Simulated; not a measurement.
# C (Diamond): electron mobility, SERTA against temperature, fitted and tested on a withheld row

System: C (Diamond), 2 C in the cell, space group Fd-3m. Cell as run: a = 2.471, b = 2.471, c = 2.471 Å, angles 60.0, 60.0, 60.0°, 2 atoms. From the study “Electron mobility of C (Diamond) from the Boltzmann equation”.

Method: DFT LDA, scalar-relativistic, plane waves, PAW. Settings shared by all rows: cutoff 420 eV, 8×8×8 k-mesh, fixed occupations, mobility mesh 32, 2×2×2 supercell. Impurities, carrier–carrier scattering and the bands' shift with temperature are left out. Semilocal functionals usually give gaps that are too small, and light masses that are too light along with them. The cell is held at the given size, where this functional leaves a pressure of 16.0 GPa; gaps, masses and elastic constants belong to that cell. Without spin–orbit coupling the valence top is threefold; the coupling would split off one band and change the heavy-hole masses.

Computed values, one withheld:

```tsv
temperature (K)	electron mobility, SERTA (cm²/Vs)
150	8333
200	4497
300	?
400	932
500	528
```

What electron mobility, SERTA should the row at temperature = 300 K hold? Fit a suitable law to the other rows.

**Law.** Phonon-limited mobilities often follow a power of the temperature over a limited range, a straight line of ln μ against ln T. Only rows from 200 K up are used. In symbols, ln μ = c0 + c1 ln T, with electron mobility, SERTA in cm²/Vs.

**Fit.** Least squares on 3 rows: the means are 5.8348 for ln T and 7.17253 for ln μ; the sums about the means are Sxx = 0.456635 and Sxy = -1.0602. So c1 = Sxy/Sxx = -2.3218 and c0 = 7.17253 − c1 × 5.8348 = 20.72.

```tsv
temperature (K)	ln T	ln μ	computed	fit	computed − fit
200	5.2983	8.4112	4497	4529.7	-32.7
400	5.9915	6.8373	932	905.9	26.1
500	6.2146	6.2691	528	539.7	-11.7
```

The exponent is c1 = -2.32, so μ goes as T^-2.3 over this range.

**Prediction.** At temperature = 300 K, ln T = 5.7038, the fit gives ln μ = 7.4769, so the law predicts 1766.8 cm²/Vs. The computed value is 1856 cm²/Vs, 89.2 above the prediction (5.0 % of it). The row lies between fitted rows, so this is an interpolation.

Run time: 4.5 s on 1 × NVIDIA GB200 with 16 threads of Arm Neoverse V2, shared host (finite-displacement phonons and carrier mobility, LDA, C, 2 atoms in the unit cell, k-mesh 8×8×8, cutoff 420 eV, supercell 2×2×2).

[Launcher and loader lines and one remark on files are left out of these logs.]

[Logs are printed without paths, hosts, clocks, repeated set-up lines and the standing remarks that a program may print on its own settings, such as how far it seeks lower states.]

[Hosts, paths, dates, database ids (printed as entryN), source tags and the programs' standing remarks are cut or masked in the printed files.]
